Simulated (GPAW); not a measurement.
An input for GPAW 26.7.0 (BaTiO3 (P4/mmm)):

```python
import json
import numpy as np
from gpaw.mpi import world
from gpaw.response.g0w0 import G0W0

gw = G0W0('full.gpw',
    filename='gw',
    kpts=[0, 17],
    bands=(18, 22),
    ecut=np.float64(164.368),
    integrate_gamma='WS',
    ppa=True,
    ecut_extrapolation=True)
gw.calculate()
res = {mode: {k: v for k, v in r.items() if k != 'sigma_eskwn'}
       for mode, r in gw.all_results.items()}

if world.rank == 0:
    with open('result.json', 'w') as f:
        json.dump(res, f, default=lambda x: x.tolist())
```

```sh
mpirun -n 4 gpaw python run.py
```

The stored states that it reads are on a 4×4×4 mesh. It takes space group P4/mmm (No. 123, tetragonal). Conventional cell: a = 3.926 Å, b = 3.926 Å, c = 4.006 Å, α = 90.00°, β = 90.00°, γ = 90.00°. Ba has 12 O at 2.78 to 2.80 Å nearest. Ti has 6 O at 1.96 to 2.00 Å nearest. Nearest to O lie 2 Ti at 1.96 Å and 4 Ba at 2.80 Å. Nearest to O lie 2 Ti at 2.00 Å and 4 Ba at 2.78 Å. Farther neighbours and most contacts between anions are not listed.

**Question.** Estimate wall time and host memory on 4 MPI ranks of Arm Neoverse V2, shared host.

It took 6.7 min; on shared hardware allow 3.3 min to 13 min. Peak host memory was 1.8 GiB.

The screening grows as filled bands × empty bands × pairs of k points, times the square of the screening basis for the matrix.

[Paths, hosts, dates, memory and timing lines, banners, echoed tables and standing remarks are left out of the program output.]

[Logs are printed without paths, hosts, clocks, repeated set-up lines and the standing remarks that a program may print on its own settings, such as how far it seeks lower states.]

[Runs of the session that timed out or met a known fault of the program may be left out.]

[Hosts, paths, dates, database ids (printed as entryN), source tags and the programs' standing remarks are cut or masked in the printed files.]
